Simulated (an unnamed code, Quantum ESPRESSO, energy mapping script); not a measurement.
**Spin model of FeI2 from collinear orders**

Aim: the exchange couplings of FeI2 from the energies of a few collinear orders, and the ordering temperature that they give.

Main program and level: Quantum ESPRESSO 7.5; PBE with U = 4.05 eV on Fe d, ortho-atomic projectors; plane waves, U on orthogonalised atomic orbitals unless named otherwise, collinear spin, no spin–orbit coupling.

The database entry behind the starting cell has ideal inner coordinates that were not refined, so it need not match the best structure at ambient conditions.

## Step 1: The structure

The structure is trigonal, space group P-3m1 (No. 164). The conventional cell has a = 4.040 Å, b = 4.040 Å, c = 6.750 Å, α = 90.00°, β = 90.00°, γ = 120.00°. Fe has 6 I at 2.88 Å nearest. I has 3 Fe at 2.88 Å nearest. Farther neighbours and most contacts between anions are not listed.

Structure file:

```cif
data_structure
_symmetry_space_group_name_H-M 'P 1'
_symmetry_Int_Tables_number 1
_cell_length_a 4.0400
_cell_length_b 4.0400
_cell_length_c 6.7500
_cell_angle_alpha 90.000
_cell_angle_beta 90.000
_cell_angle_gamma 120.000
_cell_volume 95.41
loop_
_atom_site_label
_atom_site_type_symbol
_atom_site_fract_x
_atom_site_fract_y
_atom_site_fract_z
_atom_site_occupancy
Fe1 Fe 0.00000 0.00000 0.00000 1
I2 I 0.33333 0.66667 0.25000 1
I3 I 0.66667 0.33333 0.75000 1
```

The U corrects the self-interaction that lets semilocal functionals spread d and f electrons too far. Its value here is typed, not computed. These runs use Quantum ESPRESSO.

## Step 2: Which atoms carry moments

One run in the crystal's own cell, under PBE with U = 3.6 eV on Fe d, ortho-atomic projectors, Quantum ESPRESSO with GBRV potentials, shows which elements keep a moment. Transition or f elements with 0.3 μB or more enter the spin model; moments induced on other atoms do not.

Contents of pw.in:

```
&control
  calculation = 'scf'
  prefix = 'pw'
  outdir = './tmp/'
  pseudo_dir = './pseudo/'
  verbosity = 'low'
/
&system
  ibrav = 0
  nat = 3
  ntyp = 2
  ecutwfc = 45
  ecutrho = 360
  nbnd = 26
  occupations = 'smearing'
  smearing = 'fd'
  degauss = 0.00367493
  nspin = 2
  starting_magnetization(1) = 0.2500
/
&electrons
  conv_thr = 7.5e-09
  electron_maxstep = 120
  mixing_beta = 0.3
  mixing_mode = 'plain'
/
ATOMIC_SPECIES
  Fe 55.8450 Fe.upf
  I 126.9045 I.upf
CELL_PARAMETERS angstrom
  4.04000000 0.00000000 0.00000000
  -2.02000000 3.49874263 0.00000000
  0.00000000 0.00000000 6.75000000
ATOMIC_POSITIONS crystal
  Fe 0.00000000 0.00000000 0.00000000
  I 0.33333333 0.66666667 0.25000000
  I 0.66666667 0.33333333 0.75000000
K_POINTS automatic
  6 6 3 0 0 0
HUBBARD {ortho-atomic}
U Fe-3d 3.6
```

On the command line:

```
$ OMP_NUM_THREADS=1 mpirun -n 4 pw.x -nk 4 -in pw.in > pw.out
```

The log of the run:

```text
Program PWSCF v.7.5 starts
[...]
unit-cell volume          =     643.8634 (a.u.)^3
     number of atoms/cell      =            3
[...]
number of electrons       =        30.00
     number of Kohn-Sham states=           26
     kinetic-energy cutoff     =      45.0000  Ry
     charge density cutoff     =     360.0000  Ry
     scf convergence threshold =      7.5E-09
[...]
Exchange-correlation= SLA  PW   PBE  PBE
[...]
Hubbard projectors: ortho-atomic
     Hubbard parameters of DFT+U (Dudarev formulation) in eV:
[...]
atomic species   magnetization
[...]
12 Sym. Ops., with inversion, found
[...]
number of k points=    17  Fermi-Dirac smearing, width (Ry)=  0.0037
[...]
Number of occupied Hubbard levels =    5.0000
     Atomic wfc used for Hubbard projectors are orthogonalized
[...]
iteration #  1     ecut=    45.00 Ry     beta= 0.30
[...]
Number of occupied Hubbard levels =    6.1230
[...]
total energy              =    -381.49514537 Ry
     estimated scf accuracy    <       0.19181256 Ry
     total magnetization       =     4.00 Bohr mag/cell
     absolute magnetization    =     4.04 Bohr mag/cell
     iteration #  2     ecut=    45.00 Ry     beta= 0.30
[...]
total energy              =    -381.53217911 Ry
     estimated scf accuracy    <       0.02939454 Ry
     total magnetization       =     4.00 Bohr mag/cell
     absolute magnetization    =     4.01 Bohr mag/cell
     iteration #  3     ecut=    45.00 Ry     beta= 0.30
[...]
total energy              =    -381.54009343 Ry
     estimated scf accuracy    <       0.01733873 Ry
     total magnetization       =     4.00 Bohr mag/cell
     absolute magnetization    =     4.02 Bohr mag/cell
[...]
total energy              =    -381.55588523 Ry
[...]
iteration # 14     ecut=    45.00 Ry     beta= 0.30
[...]
total energy              =    -381.55588562 Ry
     estimated scf accuracy    <       0.00000001 Ry
     total magnetization       =     4.00 Bohr mag/cell
     absolute magnetization    =     4.03 Bohr mag/cell
     iteration # 15     ecut=    45.00 Ry     beta= 0.30
[...]
Magnetic moment per site  (integrated on atomic sphere of radius R)
[...]
occupation matrix ns (before diag.):
[...]
SPIN  2
     eigenvalues:
[...]
eigenvectors (columns):
[...]
occupation matrix ns (before diag.):
[...]
0.000 -0.000 -0.194  0.202 -0.000
       0.000 -0.194  0.000 -0.000  0.202
     Number of occupied Hubbard levels =    6.2581
 ------ SPIN UP ------------
          k = 0.0000 0.0000 0.0000 (  3297 PWs)   bands (ev):
   -84.0065 -50.0859 -50.0859 -49.9677  -7.6365  -6.8257  -0.0700   0.0714
     0.0714   0.8696   0.8696   1.2861   4.7107   4.7718   4.7718   5.0330
     5.0330   8.4582   9.7786  11.8025  11.8025  13.3063  14.4313  14.4313
    14.9210  15.5022
          k = 0.0000 0.0000 0.1995 (  3297 PWs)   bands (ev):
[...]
13.9111  15.6352
          k = 0.0000 0.1925 0.0000 (  3262 PWs)   bands (ev):
[...]
14.4851  14.5057
[...]
k = 0.0000-0.5774 0.0000 (  3290 PWs)   bands (ev):
[...]
k = 0.0000-0.5774 0.1995 (  3282 PWs)   bands (ev):
[...]
k = 0.0000 0.1925-0.1995 (  3273 PWs)   bands (ev):
[...]
k = 0.0000 0.3849-0.1995 (  3286 PWs)   bands (ev):
[...]
k =-0.1667 0.4811-0.1995 (  3282 PWs)   bands (ev):
[...]
------ SPIN DOWN ----------
[...]
k = 0.0000-0.5774 0.0000 (  3290 PWs)   bands (ev):
[...]
k = 0.0000-0.5774 0.1995 (  3282 PWs)   bands (ev):
[...]
k = 0.3333 0.5774 0.0000 (  3294 PWs)   bands (ev):
[...]
k = 0.3333 0.5774 0.1995 (  3273 PWs)   bands (ev):
[...]
k = 0.0000 0.1925-0.1995 (  3273 PWs)   bands (ev):
[...]
k = 0.0000 0.3849-0.1995 (  3286 PWs)   bands (ev):
[...]
16.0091  16.2362
          k =-0.1667 0.4811-0.1995 (  3282 PWs)   bands (ev):
[...]
2.8189   3.1051   3.4149   3.7932   5.6578   5.8803   7.8272   7.9562
     8.2816   9.5871  10.6925  11.9412  12.1937  12.4293  14.3670  15.0970
    15.5747  16.5083
     the Fermi energy is     5.6865 ev
!    total energy              =    -381.55588577 Ry
     estimated scf accuracy    <          1.9E-09 Ry
     smearing contrib. (-TS)   =      -0.00206239 Ry
     internal energy E=F+TS    =    -381.55382338 Ry
     The total energy is F=E-TS. E is the sum of the following terms:
     one-electron contribution =    -254.71547672 Ry
     hartree contribution      =     136.46749198 Ry
     xc contribution           =    -126.06308880 Ry
     ewald contribution        =    -137.34007814 Ry
     Hubbard energy            =       0.09732830 Ry
     total magnetization       =     4.00 Bohr mag/cell
     absolute magnetization    =     4.03 Bohr mag/cell
     convergence has been achieved in  15 iterations
=------------------------------------------------------------------------------=
   JOB DONE.
=------------------------------------------------------------------------------=
```

Wall time 30 s (4 MPI ranks of Arm Neoverse V1, shared host); peak memory 0.63 GiB; 2 min of CPU time.

Spin moment in the sphere by atom:

| atom | spin moment in the sphere (μB) |
| --- | --- |
| Fe1 | 3.61 |
| I2 | 0.12 |
| I3 | 0.12 |

The run ends ferromagnetic; Fe carries the moments.

## Step 3: Order 1: parallel, cell A of 6 atoms

Each cell gets its own parallel run on the same mesh, so that most of the mesh error cancels in the differences.

The potential files are GBRV's for PBE; pw.x takes the functional from them.

Contents of pw.in:

```
&control
  calculation = 'scf'
  prefix = 'pw'
  outdir = './tmp/'
  pseudo_dir = './pseudo/'
  verbosity = 'low'
/
&system
  ibrav = 0
  nat = 6
  ntyp = 2
  ecutwfc = 45
  ecutrho = 360
  nbnd = 47
  occupations = 'smearing'
  smearing = 'fd'
  degauss = 0.00367493
  nspin = 2
  starting_magnetization(1) = 0.2500
/
&electrons
  conv_thr = 1.5e-08
  electron_maxstep = 120
  mixing_beta = 0.3
  mixing_mode = 'plain'
/
ATOMIC_SPECIES
  Fe 55.8450 Fe.upf
  I 126.9045 I.upf
CELL_PARAMETERS angstrom
  -4.04000000 0.00000000 0.00000000
  0.00000000 6.99748526 0.00000000
  2.02000000 -3.49874263 -6.75000000
ATOMIC_POSITIONS crystal
  Fe 0.00000000 0.00000000 0.00000000
  Fe 0.50000000 0.50000000 0.00000000
  I 0.87500000 0.20833333 0.75000000
  I 0.37500000 0.70833333 0.75000000
  I 0.12500000 0.79166667 0.25000000
  I 0.62500000 0.29166667 0.25000000
K_POINTS automatic
  8 5 8 0 0 0
HUBBARD {ortho-atomic}
U Fe-3d 4.05
```

The log of the run:

```text
Program PWSCF v.7.5 starts
[...]
unit-cell volume          =    1287.7268 (a.u.)^3
     number of atoms/cell      =            6
[...]
number of electrons       =        60.00
     number of Kohn-Sham states=           47
     kinetic-energy cutoff     =      45.0000  Ry
     charge density cutoff     =     360.0000  Ry
     scf convergence threshold =      1.5E-08
[...]
Exchange-correlation= SLA  PW   PBE  PBE
[...]
Hubbard projectors: ortho-atomic
     Hubbard parameters of DFT+U (Dudarev formulation) in eV:
[...]
atomic species   magnetization
[...]
4 Sym. Ops., with inversion, found
[...]
number of k points=   165  Fermi-Dirac smearing, width (Ry)=  0.0037
[...]
Number of occupied Hubbard levels =   10.0000
     Atomic wfc used for Hubbard projectors are orthogonalized
[...]
iteration #  1     ecut=    45.00 Ry     beta= 0.30
[...]
Number of occupied Hubbard levels =   12.1752
[...]
total energy              =    -762.95611489 Ry
     estimated scf accuracy    <       0.38473790 Ry
     total magnetization       =     8.00 Bohr mag/cell
     absolute magnetization    =     8.10 Bohr mag/cell
     iteration #  2     ecut=    45.00 Ry     beta= 0.30
[...]
total energy              =    -763.03653265 Ry
     estimated scf accuracy    <       0.07317111 Ry
     total magnetization       =     8.00 Bohr mag/cell
     absolute magnetization    =     8.03 Bohr mag/cell
     iteration #  3     ecut=    45.00 Ry     beta= 0.30
[...]
total energy              =    -763.05534986 Ry
     estimated scf accuracy    <       0.03736481 Ry
     total magnetization       =     8.00 Bohr mag/cell
     absolute magnetization    =     8.05 Bohr mag/cell
[...]
total energy              =    -763.08860820 Ry
     estimated scf accuracy    <       0.00000016 Ry
     total magnetization       =     8.00 Bohr mag/cell
     absolute magnetization    =     8.06 Bohr mag/cell
     iteration # 23     ecut=    45.00 Ry     beta= 0.30
[...]
total energy              =    -763.08860830 Ry
     estimated scf accuracy    <       0.00000017 Ry
     total magnetization       =     8.00 Bohr mag/cell
     absolute magnetization    =     8.06 Bohr mag/cell
     iteration # 24     ecut=    45.00 Ry     beta= 0.30
```

Run time: 18 min. Hardware: 4 MPI ranks; peak memory 2.9 GiB.

The run was stopped unfinished when the time set aside for it ran out, so what it printed is not taken as a result.

## Step 4: Parallel start in cell B (6 atoms)

The parallel order again, as the reference for this cell.

Contents of pw.in:

```
&control
  calculation = 'scf'
  prefix = 'pw'
  outdir = './tmp/'
  pseudo_dir = './pseudo/'
  verbosity = 'low'
/
&system
  ibrav = 0
  nat = 6
  ntyp = 2
  ecutwfc = 45
  ecutrho = 360
  nbnd = 47
  occupations = 'smearing'
  smearing = 'fd'
  degauss = 0.00367493
  nspin = 2
  starting_magnetization(1) = 0.2500
/
&electrons
  conv_thr = 1.5e-08
  electron_maxstep = 120
  mixing_beta = 0.3
  mixing_mode = 'plain'
/
ATOMIC_SPECIES
  Fe 55.8450 Fe.upf
  I 126.9045 I.upf
CELL_PARAMETERS angstrom
  4.04000000 0.00000000 0.00000000
  -2.02000000 3.49874263 0.00000000
  0.00000000 0.00000000 13.50000000
ATOMIC_POSITIONS crystal
  Fe 0.00000000 0.00000000 0.00000000
  Fe 0.00000000 0.00000000 0.50000000
  I 0.33333333 0.66666667 0.12500000
  I 0.33333333 0.66666667 0.62500000
  I 0.66666667 0.33333333 0.37500000
  I 0.66666667 0.33333333 0.87500000
K_POINTS automatic
  9 9 3 0 0 0
HUBBARD {ortho-atomic}
U Fe-3d 4.05
```

The log of the run:

```text
[banner, memory and clock lines left out]
Program PWSCF v.7.5 starts
[...]
unit-cell volume          =    1287.7268 (a.u.)^3
     number of atoms/cell      =            6
[...]
number of electrons       =        60.00
     number of Kohn-Sham states=           47
     kinetic-energy cutoff     =      45.0000  Ry
     charge density cutoff     =     360.0000  Ry
     scf convergence threshold =      1.5E-08
[...]
Exchange-correlation= SLA  PW   PBE  PBE
[...]
Hubbard projectors: ortho-atomic
     Hubbard parameters of DFT+U (Dudarev formulation) in eV:
[...]
atomic species   magnetization
[...]
12 Sym. Ops., with inversion, found
[...]
number of k points=    31  Fermi-Dirac smearing, width (Ry)=  0.0037
[...]
Number of occupied Hubbard levels =   10.0000
     Atomic wfc used for Hubbard projectors are orthogonalized
[...]
iteration #  1     ecut=    45.00 Ry     beta= 0.30
[...]
Number of occupied Hubbard levels =   12.1755
[...]
total energy              =    -762.95615350 Ry
     estimated scf accuracy    <       0.38457915 Ry
     total magnetization       =     8.00 Bohr mag/cell
     absolute magnetization    =     8.10 Bohr mag/cell
     iteration #  2     ecut=    45.00 Ry     beta= 0.30
[...]
total energy              =    -763.03651200 Ry
     estimated scf accuracy    <       0.07303663 Ry
     total magnetization       =     8.00 Bohr mag/cell
     absolute magnetization    =     8.03 Bohr mag/cell
     iteration #  3     ecut=    45.00 Ry     beta= 0.30
[...]
total energy              =    -763.05525219 Ry
     estimated scf accuracy    <       0.03749022 Ry
     total magnetization       =     8.00 Bohr mag/cell
     absolute magnetization    =     8.05 Bohr mag/cell
[...]
total energy              =    -763.08866949 Ry
[...]
iteration # 17     ecut=    45.00 Ry     beta= 0.30
[...]
total energy              =    -763.08866961 Ry
     estimated scf accuracy    <       0.00000003 Ry
     total magnetization       =     8.00 Bohr mag/cell
     absolute magnetization    =     8.06 Bohr mag/cell
     iteration # 18     ecut=    45.00 Ry     beta= 0.30
[...]
Magnetic moment per site  (integrated on atomic sphere of radius R)
     atom   1 (R=0.294)  charge= 14.6378  magn=  3.6162
[...]
Tr[ns(  2)] (up, down, total) =   4.95163  1.30226  6.25389
     Atomic magnetic moment for atom   2 =   3.64938
     SPIN  1
     eigenvalues:
[...]
eigenvectors (columns):
[...]
occupation matrix ns (before diag.):
[...]
SPIN  2
     eigenvalues:
[...]
eigenvectors (columns):
[...]
occupation matrix ns (before diag.):
[...]
0.000 -0.000 -0.195  0.187 -0.000
       0.000 -0.195  0.000 -0.000  0.187
     Number of occupied Hubbard levels =   12.5079
 ------ SPIN UP ------------
          k = 0.0000 0.0000 0.0000 (  6577 PWs)   bands (ev):
   -84.0108 -84.0104 -50.1148 -50.1148 -50.1138 -50.1138 -49.9246 -49.9237
    -7.6341  -7.4138  -7.1105  -6.8223  -0.2071  -0.1515  -0.1515  -0.1487
    -0.1487  -0.0417   0.6541   0.6541   0.6546   0.6546   1.2176   2.1172
[...]
11.7975  11.7975  12.9179  13.3073  13.6848  13.7566  13.7566
          k = 0.0000 0.0000 0.0998 (  6582 PWs)   bands (ev):
[...]
11.7365  11.7365  13.0148  13.2205  13.8755  13.8755  13.9132
          k = 0.0000 0.1283 0.0000 (  6536 PWs)   bands (ev):
[...]
11.8492  11.9956  12.6853  13.0892  13.3655  13.6174  14.0281
[...]
[... cut ...]
[...]
k = 0.3333 0.5774 0.0000 (  6588 PWs)   bands (ev):
[...]
k = 0.3333 0.5774 0.0998 (  6543 PWs)   bands (ev):
[...]
k = 0.0000 0.1283-0.0998 (  6541 PWs)   bands (ev):
[...]
k = 0.0000 0.2566-0.0998 (  6543 PWs)   bands (ev):
[...]
k = 0.0000 0.3849-0.0998 (  6569 PWs)   bands (ev):
[...]
k = 0.0000 0.5132-0.0998 (  6574 PWs)   bands (ev):
[...]
k =-0.1111 0.3208-0.0998 (  6557 PWs)   bands (ev):
[...]
k =-0.1111 0.4491-0.0998 (  6575 PWs)   bands (ev):
[...]
11.9785  12.4394  12.6327  12.6597  14.2808  14.4452  15.1999
          k =-0.2222 0.5132-0.0998 (  6567 PWs)   bands (ev):
[...]
5.6979   5.7091   5.8311   5.8446   7.9932   8.0713   8.1073   8.1238
     8.3228   8.3567   9.4086   9.6826  11.1256  11.3447  11.5142  12.3669
    12.4287  12.7179  12.9315  12.9349  13.9109  14.3270  14.9689
     the Fermi energy is     5.6694 ev
!    total energy              =    -763.08866973 Ry
     estimated scf accuracy    <          9.6E-09 Ry
     smearing contrib. (-TS)   =      -0.00301356 Ry
     internal energy E=F+TS    =    -763.08565616 Ry
     The total energy is F=E-TS. E is the sum of the following terms:
     one-electron contribution =    -509.41878971 Ry
     hartree contribution      =     272.93554597 Ry
     xc contribution           =    -252.13499715 Ry
     ewald contribution        =    -274.68015628 Ry
     Hubbard energy            =       0.21274099 Ry
     total magnetization       =     8.00 Bohr mag/cell
     absolute magnetization    =     8.06 Bohr mag/cell
     convergence has been achieved in  18 iterations
```

It took 3.5 min on 4 MPI ranks; peak memory 1.4 GiB.

Spin moment in the sphere by atom:

| atom | spin moment in the sphere (μB) |
| --- | --- |
| Fe1 | 3.62 |
| Fe2 | 3.62 |
| I3 | 0.11 |
| I4 | 0.11 |
| I5 | 0.11 |
| I6 | 0.11 |

The run ends ferromagnetic.

## Step 5: Run 3 (compensated +−; cell B, 6 atoms)

This order reverses 0 of the 6 neighbours at 4.04 Å and 2 of the 2 neighbours at 6.75 Å, counted for an average magnetic atom.

pw.in: that of step 4 with these lines changed.

```diff
@@ -10,6 +10,6 @@
   nat = 6
-  ntyp = 2
+  ntyp = 3
   ecutwfc = 45
   ecutrho = 360
-  nbnd = 47
+  nbnd = 42
   occupations = 'smearing'
@@ -19,2 +19,3 @@
   starting_magnetization(1) = 0.2500
+  starting_magnetization(2) = -0.2500
 /
@@ -27,3 +28,4 @@
 ATOMIC_SPECIES
-  Fe 55.8450 Fe.upf
+  Fe1 55.8450 Fe.upf
+  Fe2 55.8450 Fe.upf
   I 126.9045 I.upf
@@ -34,4 +36,4 @@
 ATOMIC_POSITIONS crystal
-  Fe 0.00000000 0.00000000 0.00000000
-  Fe 0.00000000 0.00000000 0.50000000
+  Fe1 0.00000000 0.00000000 0.00000000
+  Fe2 0.00000000 0.00000000 0.50000000
   I 0.33333333 0.66666667 0.12500000
@@ -43,2 +45,3 @@
 HUBBARD {ortho-atomic}
-U Fe-3d 4.05
+U Fe1-3d 4.05
+U Fe2-3d 4.05
```

The log of the run:

```text
[banner, memory and clock lines left out]
Program PWSCF v.7.5 starts
[...]
unit-cell volume          =    1287.7268 (a.u.)^3
     number of atoms/cell      =            6
[...]
number of electrons       =        60.00
     number of Kohn-Sham states=           42
     kinetic-energy cutoff     =      45.0000  Ry
     charge density cutoff     =     360.0000  Ry
[...]
The total energy is F=E-TS. E is the sum of the following terms:
     one-electron contribution =    -509.44356959 Ry
     hartree contribution      =     272.95770785 Ry
     xc contribution           =    -252.13358212 Ry
     ewald contribution        =    -274.68015628 Ry
     Hubbard energy            =       0.21322325 Ry
     total magnetization       =    -0.00 Bohr mag/cell
     absolute magnetization    =     8.00 Bohr mag/cell
     convergence has been achieved in  19 iterations
[key lines of the parts left out:]
!    total energy              =    -763.08937323 Ry
the Fermi energy is     5.6768 ev
```

The job ended after 3.4 min (4 MPI ranks; peak memory 1.4 GiB).

The run ends antiferromagnetic, 4.84 meV a magnetic atom below the parallel order of its cell, a difference that unlike orbital or electronic states can set, not exchange alone (energies taken at zero occupation width, not the printed F).

[end of part 1 of 2]

[Logs and program files are shortened in this print: banners, set-up blocks, solver, clock and traceback lines can be left out without a mark of their own.]

[Logs are printed without paths, hosts, clocks, repeated set-up lines and the standing remarks that a program may print on its own settings, such as how far it seeks lower states.]

[Hosts, paths, dates, database ids (printed as entryN), source tags and the programs' standing remarks are cut or masked in the printed files.]

[Where a cell is said to come from a database of computed structures, the database is the Materials Project.]
